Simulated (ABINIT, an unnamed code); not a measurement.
# Quasiparticle gap of Sr2H6Ru (Fm-3m) in ABINIT, part 2 of 3

Wanted: ground state, empty states, screening and self-energy for Sr2H6Ru (Fm-3m).

ABINIT 10.8.3; LDA and many-body steps on it, plane waves. Known limits of the many-body steps: not at the basis limit; no spin polarisation; d states lean on the start; no spin-orbit coupling; coarse k mesh.

So far. Step 2 (Ground state): The gap is indirect, with the least direct gap 0.06 eV higher.

## 3. Bands along the symmetry lines

Level of this step: DFT, LDA, plane waves, norm-conserving pseudopotentials (ABINIT).

Levels along a band path, at the cheap level, show where the edges lie and whether the meshes to come will hold them.

run.abi

```
acell 3*1.0 Angstrom
rprim 
  0.000000000000 3.800000000000 3.800000000000
  3.800000000000 0.000000000000 3.800000000000
  3.800000000000 3.800000000000 -0.000000000000
ntypat 3
znucl 38 1 44
natom 9
typat 1 1 2 2 2 2 2 2 3
xred 
  0.250000000000 0.250000000000 0.250000000000
  0.750000000000 0.750000000000 0.750000000000
  0.777000000000 0.223000000000 0.223000000000
  0.223000000000 0.777000000000 0.223000000000
  0.223000000000 0.777000000000 0.777000000000
  0.777000000000 0.223000000000 0.777000000000
  0.223000000000 0.223000000000 0.777000000000
  0.777000000000 0.777000000000 0.223000000000
  0.000000000000 0.000000000000 0.000000000000
pp_dirpath "pseudos"
pseudos "Sr.upf, H.upf, Ru.upf"
ecut 40
iscf -2
irdden 1
kptopt 0
nkpt 26
kpt 
  0.00000000 0.00000000 0.00000000
  0.12500000 0.00000000 0.12500000
  0.25000000 0.00000000 0.25000000
  0.37500000 0.00000000 0.37500000
  0.50000000 0.00000000 0.50000000
  0.53125000 0.06250000 0.53125000
  0.56250000 0.12500000 0.56250000
  0.59375000 0.18750000 0.59375000
  0.62500000 0.25000000 0.62500000
  0.37500000 0.37500000 0.75000000
  0.28125000 0.28125000 0.56250000
  0.18750000 0.18750000 0.37500000
  0.09375000 0.09375000 0.18750000
  0.00000000 0.00000000 0.00000000
  0.12500000 0.12500000 0.12500000
  0.25000000 0.25000000 0.25000000
  0.37500000 0.37500000 0.37500000
  0.50000000 0.50000000 0.50000000
  0.50000000 0.43750000 0.56250000
  0.50000000 0.37500000 0.62500000
  0.50000000 0.31250000 0.68750000
  0.50000000 0.25000000 0.75000000
  0.50000000 0.18750000 0.68750000
  0.50000000 0.12500000 0.62500000
  0.50000000 0.06250000 0.56250000
  0.50000000 0.00000000 0.50000000
istwfk *1
nband 28
nbdbuf 2
tolwfr 1e-08
nstep 40
prtwf 0
prtvol 0
indata_prefix "in"
outdata_prefix "out"
tmpdata_prefix "tmp"
```

On the command line:

```sh
$ OMP_NUM_THREADS=1 mpirun -n 4 abinit run.abi > log
```

Numbers of over 12 decimals in the logs are rounded to 6 here.

What it wrote:

```text
.Version 10.8.3 of ABINIT. v10.8.2 released Aug 2026.

 Symmetries : space group Fm -3 m (#225); Bravais cF (face-center cubic)
[... echo of the input left out ...]
== DATASET  1 ==================================================================
-   mpi_nproc: 4, omp_nthreads: 1 (-1 if OMP is not activated)

--- !DatasetInfo
iteration_state: {dtset: 1, }
dimensions: {natom: 9, nkpt: 26, mband: 28, nsppol: 1, nspinor: 1, nspden: 1, mpw: 8983, }
cutoff_energies: {ecut:  40.0, pawecutdg:  -1.0, }
electrons: {nelect:   4.20000000E+01, charge:   0.00000000E+00, occopt:   1.00000000E+00, tsmear:   1.00000000E-02, }

 Real(R)+Recip(G) space primitive vectors, cartesian coordinates (Bohr,Bohr^-1):
 R(1)=  0.0000000  7.1809593  7.1809593  G(1)= -0.0696286  0.0696286  0.0696286
 R(2)=  7.1809593  0.0000000  7.1809593  G(2)=  0.0696286 -0.0696286  0.0696286
 R(3)=  7.1809593  7.1809593  0.0000000  G(3)=  0.0696286  0.0696286 -0.0696286
 Unit cell volume ucvol=  7.4058922E+02 bohr^3
 Angles (23,13,12)=  6.00000000E+01  6.00000000E+01  6.00000000E+01 degrees

 getcut: wavevector=  0.0000  0.0000  0.0000  ngfft=  60  60  60
         ecut(hartree)=     40.000   => boxcut(ratio)=   2.07519

--- Pseudopotential description ------------------------------------------------
- Sr Generated using ONCVPSP code by D. R. Hamann
- 38.00000  10.00000  180309                  znucl, zion, pspdat
12 -1012 2 -1 1812                            pspcod,pspxc,lmax,lloc,mmax
     nproj     2     2     2
  pspatm : epsatm=   12.22067766
         --- l  ekb(1:nproj) -->
             0   10.067142    1.054393
             1    7.520551    1.675795
             2    4.085003    0.971115
 pspatm: atomic psp has been read  and splines computed

- H Generated using ONCVPSP code by D. R. Hamann
-  1.00000   1.00000  180309                  znucl, zion, pspdat
12 -1012 1 -1 1180                            pspcod,pspxc,lmax,lloc,mmax
     nproj     2     1     0
  pspatm : epsatm=    0.35439867
         --- l  ekb(1:nproj) -->
[...]
1   -0.275071
 pspatm: atomic psp has been read  and splines computed

- Ru Generated using ONCVPSP code by D. R. Hamann
- 44.00000  16.00000  180309                  znucl, zion, pspdat
12 -1012 2 -1 1548                            pspcod,pspxc,lmax,lloc,mmax
     nproj     2     2     2
  pspatm : epsatm=   20.30498890
         --- l  ekb(1:nproj) -->
[...]
pspatm: atomic psp has been read  and splines computed

--------------------------------------------------------------------------------

================================================================================
 prteigrs : about to open file out_EIG
 Non-SCF case, kpt    1 (  0.00000  0.00000  0.00000), residuals and eigenvalues=
  5.51E-09  1.07E-09  2.17E-09  8.91E-09  3.12E-09  8.57E-09  1.93E-09  3.70E-09
[...]
Non-SCF case, kpt   26 (  0.50000  0.00000  0.50000), residuals and eigenvalues=
[...]
1.3650E-02  1.9992E-02  4.6151E-02  6.8828E-02  1.2424E-01  1.2424E-01
  1.5112E-01  1.7164E-01  1.7164E-01  2.5078E-01  2.9807E-01  3.2478E-01
[...]
--- !ResultsGS
iteration_state: {dtset: 1, }
comment   : Summary of ground state results
lattice_vectors:
- [  0.0000000,   7.1809593,   7.1809593, ]
- [  7.1809593,   0.0000000,   7.1809593, ]
- [  7.1809593,   7.1809593,  -0.0000000, ]
lattice_lengths: [  10.15541,   10.15541,   10.15541, ]
lattice_angles: [ 60.000,  60.000,  60.000, ] # degrees, (23, 13, 12)
lattice_volume:   7.4058922E+02
convergence: {deltae:  0.000E+00, res2:  0.000E+00, residm:  9.923E-09, diffor:  0.000E+00, }
etotal    :  -1.73331766E+02
entropy   :   0.00000000E+00
fermie    :   1.73849779E-01
cartesian_stress_tensor: null
pressure_GPa: null
xred      :
- [  2.5000E-01,   2.5000E-01,   2.5000E-01, Sr]
- [  7.5000E-01,   7.5000E-01,   7.5000E-01, Sr]
- [  7.7700E-01,   2.2300E-01,   2.2300E-01,  H]
- [  2.2300E-01,   7.7700E-01,   2.2300E-01,  H]
- [  2.2300E-01,   7.7700E-01,   7.7700E-01,  H]
- [  7.7700E-01,   2.2300E-01,   7.7700E-01,  H]
- [  2.2300E-01,   2.2300E-01,   7.7700E-01,  H]
- [  7.7700E-01,   7.7700E-01,   2.2300E-01,  H]
- [  0.0000E+00,   0.0000E+00,   0.0000E+00, Ru]
cartesian_forces: null
force_length_stats: {min: null, max: null, mean: null, }

 Integrated electronic density in atomic spheres:
 ------------------------------------------------
 Atom  Sphere_radius  Integrated_density
[...]
================================================================================

 ----iterations are completed or convergence reached----

 Mean square residual over all n,k,spin=   51.296E-10; max=  99.234E-10
 reduced coordinates (array xred) for    9 atoms
[...]
0.777000000000      0.777000000000      0.223000000000
       0.000000000000      0.000000000000      0.000000000000

 cartesian coordinates (angstrom) at end:
[...]
length scales=  1.889726125908  1.889726125908  1.889726125908 bohr
              =  1.000000000000  1.000000000000  1.000000000000 angstroms
 prteigrs : about to open file out_EIG
 Eigenvalues (hartree) for nkpt=  26  k points:
 kpt#   1, nband= 28, wtk=  1.00000, kpt=  0.0000  0.0000  0.0000 (reduced coord)
[...]
kpt#   2, nband= 28, wtk=  1.00000, kpt=  0.1250  0.0000  0.1250 (reduced coord)
[...]
kpt#   3, nband= 28, wtk=  1.00000, kpt=  0.2500  0.0000  0.2500 (reduced coord)
[...]
kpt#  25, nband= 28, wtk=  1.00000, kpt=  0.5000  0.0625  0.5625 (reduced coord)
[...]
0.34746    0.35475    0.40860    0.41171
 kpt#  26, nband= 28, wtk=  1.00000, kpt=  0.5000  0.0000  0.5000 (reduced coord)
[...]
-0.41026   -0.39683   -0.39683   -0.39543    0.01365    0.01999    0.04615    0.06883
   0.12424    0.12424    0.15112    0.17164    0.17164    0.25078    0.29807    0.32478
   0.35193    0.35193    0.41137    0.41150

== END DATASET(S) ==============================================================
================================================================================

 -outvars: echo values of variables after computation  --------
            nband          28
             nkpt          26
          spgroup         225
 [... the other variables as echoed above ...]

 Calculation completed.
```

Numbers from this step:

- gap: 2.093 eV
- k of the valence top: 0, 0, 0
- k of the conduction bottom: 0.5, 0, 0.5
- least direct gap: 2.154 eV

The gap is 2.093 eV, as in the run before at this level.

Electronic bands along the path, in eV, zero at the top of the highest filled band:

```csv
point,band 18,band 19,band 20,band 21,band 22,band 23,band 24,band 25
Γ,-2.10,0.00,0.00,0.00,3.72,3.72,4.69,7.39
halfway,-1.75,-0.27,-0.02,-0.02,3.10,3.57,5.16,5.68
X,-1.35,-0.62,-0.06,-0.06,2.09,3.38,4.11,4.85
halfway,-1.32,-0.49,-0.07,-0.06,2.19,3.48,4.10,4.61
U,-1.25,-0.31,-0.08,-0.08,2.40,3.79,4.17,4.19
jump to K,-1.25,-0.31,-0.08,-0.08,2.40,3.79,4.17,4.19
halfway,-1.57,-0.20,-0.06,-0.04,3.44,3.67,4.78,5.58
Γ,-2.10,0.00,0.00,0.00,3.72,3.72,4.69,7.39
halfway,-1.74,-0.15,-0.04,-0.04,3.69,3.69,5.21,5.52
L,-1.35,-0.32,-0.08,-0.08,3.77,3.77,4.04,4.88
halfway,-1.31,-0.21,-0.13,-0.08,2.82,3.84,4.33,4.42
W,-1.41,-0.18,-0.18,-0.05,2.47,3.94,3.94,4.13
halfway,-1.38,-0.40,-0.08,-0.06,2.27,3.58,4.08,4.47
X,-1.35,-0.62,-0.06,-0.06,2.09,3.38,4.11,4.85
```

## 4. Empty states on the mesh, 2×2×2 mesh, 217 bands

The sums over transitions need many empty states on a uniform mesh; this step solves for them.

run.abi

```
acell 3*1.0 Angstrom
rprim 
  0.000000000000 3.800000000000 3.800000000000
  3.800000000000 0.000000000000 3.800000000000
  3.800000000000 3.800000000000 -0.000000000000
ntypat 3
znucl 38 1 44
natom 9
typat 1 1 2 2 2 2 2 2 3
xred 
  0.250000000000 0.250000000000 0.250000000000
  0.750000000000 0.750000000000 0.750000000000
  0.777000000000 0.223000000000 0.223000000000
  0.223000000000 0.777000000000 0.223000000000
  0.223000000000 0.777000000000 0.777000000000
  0.777000000000 0.223000000000 0.777000000000
  0.223000000000 0.223000000000 0.777000000000
  0.777000000000 0.777000000000 0.223000000000
  0.000000000000 0.000000000000 0.000000000000
pp_dirpath "pseudos"
pseudos "Sr.upf, H.upf, Ru.upf"
ecut 40
ngkpt 2 2 2
nshiftk 1
shiftk 0 0 0
kptopt 1
chksymbreak 0
iscf -2
irdden 1
istwfk *1
nband 217
nbdbuf 18
tolwfr 1e-09
nstep 60
prtvol 0
indata_prefix "in"
outdata_prefix "out"
tmpdata_prefix "tmp"
```

What it wrote:

```text
.Version 10.8.3 of ABINIT. v10.8.2 released Aug 2026.

 Symmetries : space group Fm -3 m (#225); Bravais cF (face-center cubic)
[... echo of the input left out ...]
== DATASET  1 ==================================================================
-   mpi_nproc: 4, omp_nthreads: 1 (-1 if OMP is not activated)
-    --> not optimal distribution: autoparal keyword recommended in input file <--

--- !DatasetInfo
iteration_state: {dtset: 1, }
dimensions: {natom: 9, nkpt: 3, mband: 217, nsppol: 1, nspinor: 1, nspden: 1, mpw: 8952, }
cutoff_energies: {ecut:  40.0, pawecutdg:  -1.0, }
electrons: {nelect:   4.20000000E+01, charge:   0.00000000E+00, occopt:   1.00000000E+00, tsmear:   1.00000000E-02, }

 Real(R)+Recip(G) space primitive vectors, cartesian coordinates (Bohr,Bohr^-1):
 R(1)=  0.0000000  7.1809593  7.1809593  G(1)= -0.0696286  0.0696286  0.0696286
 R(2)=  7.1809593  0.0000000  7.1809593  G(2)=  0.0696286 -0.0696286  0.0696286
 R(3)=  7.1809593  7.1809593  0.0000000  G(3)=  0.0696286  0.0696286 -0.0696286
 Unit cell volume ucvol=  7.4058922E+02 bohr^3
 Angles (23,13,12)=  6.00000000E+01  6.00000000E+01  6.00000000E+01 degrees

 getcut: wavevector=  0.0000  0.0000  0.0000  ngfft=  60  60  60
         ecut(hartree)=     40.000   => boxcut(ratio)=   2.07519

--- Pseudopotential description ------------------------------------------------
- Sr Generated using ONCVPSP code by D. R. Hamann
- 38.00000  10.00000  180309                  znucl, zion, pspdat
12 -1012 2 -1 1812                            pspcod,pspxc,lmax,lloc,mmax
     nproj     2     2     2
  pspatm : epsatm=   12.22067766
         --- l  ekb(1:nproj) -->
             0   10.067142    1.054393
             1    7.520551    1.675795
             2    4.085003    0.971115
 pspatm: atomic psp has been read  and splines computed

- H Generated using ONCVPSP code by D. R. Hamann
-  1.00000   1.00000  180309                  znucl, zion, pspdat
12 -1012 1 -1 1180                            pspcod,pspxc,lmax,lloc,mmax
     nproj     2     1     0
  pspatm : epsatm=    0.35439867
         --- l  ekb(1:nproj) -->
[...]
1   -0.275071
 pspatm: atomic psp has been read  and splines computed

- Ru Generated using ONCVPSP code by D. R. Hamann
- 44.00000  16.00000  180309                  znucl, zion, pspdat
12 -1012 2 -1 1548                            pspcod,pspxc,lmax,lloc,mmax
     nproj     2     2     2
  pspatm : epsatm=   20.30498890
         --- l  ekb(1:nproj) -->
[...]
pspatm: atomic psp has been read  and splines computed

--------------------------------------------------------------------------------

================================================================================
 prteigrs : about to open file out_EIG
 Non-SCF case, kpt    1 (  0.00000  0.00000  0.00000), residuals and eigenvalues=
[...]
8.53E-05
 -2.4155E+00 -1.3175E+00 -1.3175E+00 -1.3175E+00 -1.0625E+00 -1.0599E+00
 -4.0811E-01 -4.0811E-01 -4.0811E-01 -3.9796E-01 -3.9796E-01 -3.9796E-01
 -4.6036E-02  3.4821E-02  3.4821E-02  9.6851E-02  9.6851E-02  9.6851E-02
[...]
2.8750E+00  2.8750E+00  2.8750E+00  2.9384E+00  2.9384E+00  2.9443E+00
  2.9443E+00  2.9443E+00  2.9868E+00  3.0139E+00  3.0140E+00  3.0144E+00
  3.0296E+00
 prteigrs : prtvol=0 or 1, do not print more k-points.

--- !ResultsGS
iteration_state: {dtset: 1, }
comment   : Summary of ground state results
lattice_vectors:
- [  0.0000000,   7.1809593,   7.1809593, ]
- [  7.1809593,   0.0000000,   7.1809593, ]
- [  7.1809593,   7.1809593,  -0.0000000, ]
lattice_lengths: [  10.15541,   10.15541,   10.15541, ]
lattice_angles: [ 60.000,  60.000,  60.000, ] # degrees, (23, 13, 12)
lattice_volume:   7.4058922E+02
convergence: {deltae:  0.000E+00, res2:  0.000E+00, residm:  9.910E-10, diffor:  0.000E+00, }
etotal    :  -1.73331766E+02
entropy   :   0.00000000E+00
fermie    :   1.73849779E-01
cartesian_stress_tensor: null
pressure_GPa: null
xred      :
- [  2.5000E-01,   2.5000E-01,   2.5000E-01, Sr]
- [  7.5000E-01,   7.5000E-01,   7.5000E-01, Sr]
- [  7.7700E-01,   2.2300E-01,   2.2300E-01,  H]
- [  2.2300E-01,   7.7700E-01,   2.2300E-01,  H]
- [  2.2300E-01,   7.7700E-01,   7.7700E-01,  H]
- [  7.7700E-01,   2.2300E-01,   7.7700E-01,  H]
- [  2.2300E-01,   2.2300E-01,   7.7700E-01,  H]
- [  7.7700E-01,   7.7700E-01,   2.2300E-01,  H]
- [  0.0000E+00,   0.0000E+00,   0.0000E+00, Ru]
cartesian_forces: null
force_length_stats: {min: null, max: null, mean: null, }

 Integrated electronic density in atomic spheres:
 ------------------------------------------------
 Atom  Sphere_radius  Integrated_density
[...]
================================================================================

 ----iterations are completed or convergence reached----

 Mean square residual over all n,k,spin=   38.429E-11; max=  99.097E-11
 reduced coordinates (array xred) for    9 atoms
[...]
0.777000000000      0.777000000000      0.223000000000
       0.000000000000      0.000000000000      0.000000000000

 cartesian coordinates (angstrom) at end:
    1      1.900000     1.900000     1.900000
    2      5.700000     5.700000     5.700000
    3      1.694800     3.800000     3.800000
[...]
8      3.800000     3.800000     5.905200
    9      0.000000     0.000000     0.000000
 length scales=  1.889726125908  1.889726125908  1.889726125908 bohr
              =  1.000000000000  1.000000000000  1.000000000000 angstroms
 prteigrs : about to open file out_EIG
 Eigenvalues (hartree) for nkpt=   3  k points:
 kpt#   1, nband=217, wtk=  0.12500, kpt=  0.0000  0.0000  0.0000 (reduced coord)
[...]
2.84453    2.86180    2.86180    2.86180    2.87495    2.87495    2.87495    2.93838
   2.93839    2.94431    2.94431    2.94431    2.98680    3.01393    3.01396    3.01443
   3.02963
 prteigrs : prtvol=0 or 1, do not print more k-points.

== END DATASET(S) ==============================================================
================================================================================

 -outvars: echo values of variables after computation  --------
            nband         217
             nkpt           3
          spgroup         225
 [... the other variables as echoed above ...]

 Calculation completed.
```

This step gave:

* gap: 2.093 eV
* k of the valence top: 0, 0, 0
* k of the conduction bottom: 0.5, 0.5, 0
* least direct gap: 2.154 eV
* k points computed: 3
* lowest point of the top converged band, above the valence top: 70.3746 eV

On this mesh the gap is 2.093 eV.

## 5. Screening, 2×2×2 mesh, 199 bands, screening to 176.9 eV

The RPA dielectric matrix is built and inverted for each q.

This step: RPA screening on LDA, plane waves, norm-conserving pseudopotentials.

Edit run.abi of step 4 so:

```diff
@@ -27,10 +27,11 @@
 chksymbreak 0
-iscf -2
-irdden 1
 istwfk *1
-nband 217
-nbdbuf 18
-tolwfr 1e-09
-nstep 60
-prtvol 0
+occopt 1
+irdwfk 1
+optdriver 3
+nband 199
+ecuteps 6.5
+inclvkb 2
+awtr 1
+symchi 1
 indata_prefix "in"
```

What it wrote:

```text
.Version 10.8.3 of ABINIT. v10.8.2 released Aug 2026.

 Symmetries : space group Fm -3 m (#225); Bravais cF (face-center cubic)
[... echo of the input left out ...]
== DATASET  1 ==================================================================
-   mpi_nproc: 4, omp_nthreads: 1 (-1 if OMP is not activated)

--- !DatasetInfo
iteration_state: {dtset: 1, }
dimensions: {natom: 9, nkpt: 3, mband: 199, nsppol: 1, nspinor: 1, nspden: 1, mpw: 8952, }
cutoff_energies: {ecut:  40.0, pawecutdg:  -1.0, }
electrons: {nelect:   4.20000000E+01, charge:   0.00000000E+00, occopt:   1.00000000E+00, tsmear:   1.00000000E-02, }

 SCREENING: Calculation of the susceptibility and dielectric matrices

 Based on a program developped by R.W. Godby, V. Olevano, G. Onida, and L. Reining.
 Incorporated in ABINIT by V. Olevano, G.-M. Rignanese, and M. Torrent.
.Using double precision arithmetic ; gwpc =  8

[... cell and pseudopotentials left out ...]
--------------------------------------------------------------------------------

 ==== K-mesh for the wavefunctions ====
 Number of points in the irreducible wedge :     3
[... list of points left out ...]
 Together with 48 symmetry operations and time-reversal symmetry
 yields     8 points in the full Brillouin Zone.

 ==== Q-mesh for the screening function ====
 Number of points in the irreducible wedge :     3
[... list of points left out ...]
 Together with 48 symmetry operations and time-reversal symmetry
 yields     8 points in the full Brillouin Zone.

 setmesh: FFT mesh size selected  =    45x   45x   45
          total number of points  =        91125

 vcoul_init : cutoff-mode = AUXILIARY_FUNCTION
 q-points for optical limit:   1
     1)      0.000010    0.000020    0.000030

- screening: taking advantage of time-reversal symmetry
- Maximum band index for partially occupied states nbvw = 21
- Remaining bands to be divided among processors   nbcw = 178
- Number of bands treated by each node ~44

 Number of electrons calculated from density =   42.0000; Expected =   42.0000
 average of density, n =  0.056712
 r_s =    1.6147
 omega_plasma =   22.9716 [eV]

 calculating chi0 at frequencies [eV] :
  1    0.000000E+00    0.000000E+00
  2    0.000000E+00    2.297162E+01

--------------------------------------------------------------------------------
  q-point number  1        q = ( 0.000000, 0.000000, 0.000000) [r.l.u.]
--------------------------------------------------------------------------------
[... chi0 elements left out ...]
 For q-point:  0.000010 0.000020 0.000030
  dielectric constant =   4.5918
  dielectric constant without local fields =   5.5829

  Average fulfillment of the sum rule on Im[epsilon] for q-point    1 :     78.67  [%]
[... wings left out ...]
  q-point number  2        q = ( 0.500000, 0.000000, 0.000000) [r.l.u.]
--------------------------------------------------------------------------------
[... chi0 elements left out ...]
  Average fulfillment of the sum rule on Im[epsilon] for q-point    2 :     82.88  [%]

 [... 1 further q-points ...]
```

This step gave:

```yaml
eps_infinity_with_local_fields_on_this_mesh_along_the_program_s_q_direction: 4.592
the_same_without_local_fields: 5.583
plasma_frequency: 22.97 eV
plane_waves_in_the_screening_matrix: 561
```

Local fields lower ε∞ by 18 %. On a Γ-centred mesh this coarse the value itself is usually too large, while a short band sum pulls it down.

(Continued in part 3 of 3.)

[Paths, hosts, dates, memory and timing lines, banners, echoed tables and standing remarks are left out of the program output.]

[Logs are printed without paths, hosts, clocks, repeated set-up lines and the standing remarks that a program may print on its own settings, such as how far it seeks lower states.]

[Runs of the session that timed out or met a known fault of the program may be left out.]

[Hosts, paths, dates, database ids (printed as entryN), source tags and the programs' standing remarks are cut or masked in the printed files.]

[G0W0 gaps are taken among the corrected bands and points alone; a level outside them can change the order at an edge.]

[Where the unnamed code stands beside ABINIT at settings called matched, ABINIT's density can come from a denser mesh and the files from another edition; pairs whose starting gaps differed by over 0.03 eV were left out, so agreement reads better than it is.]
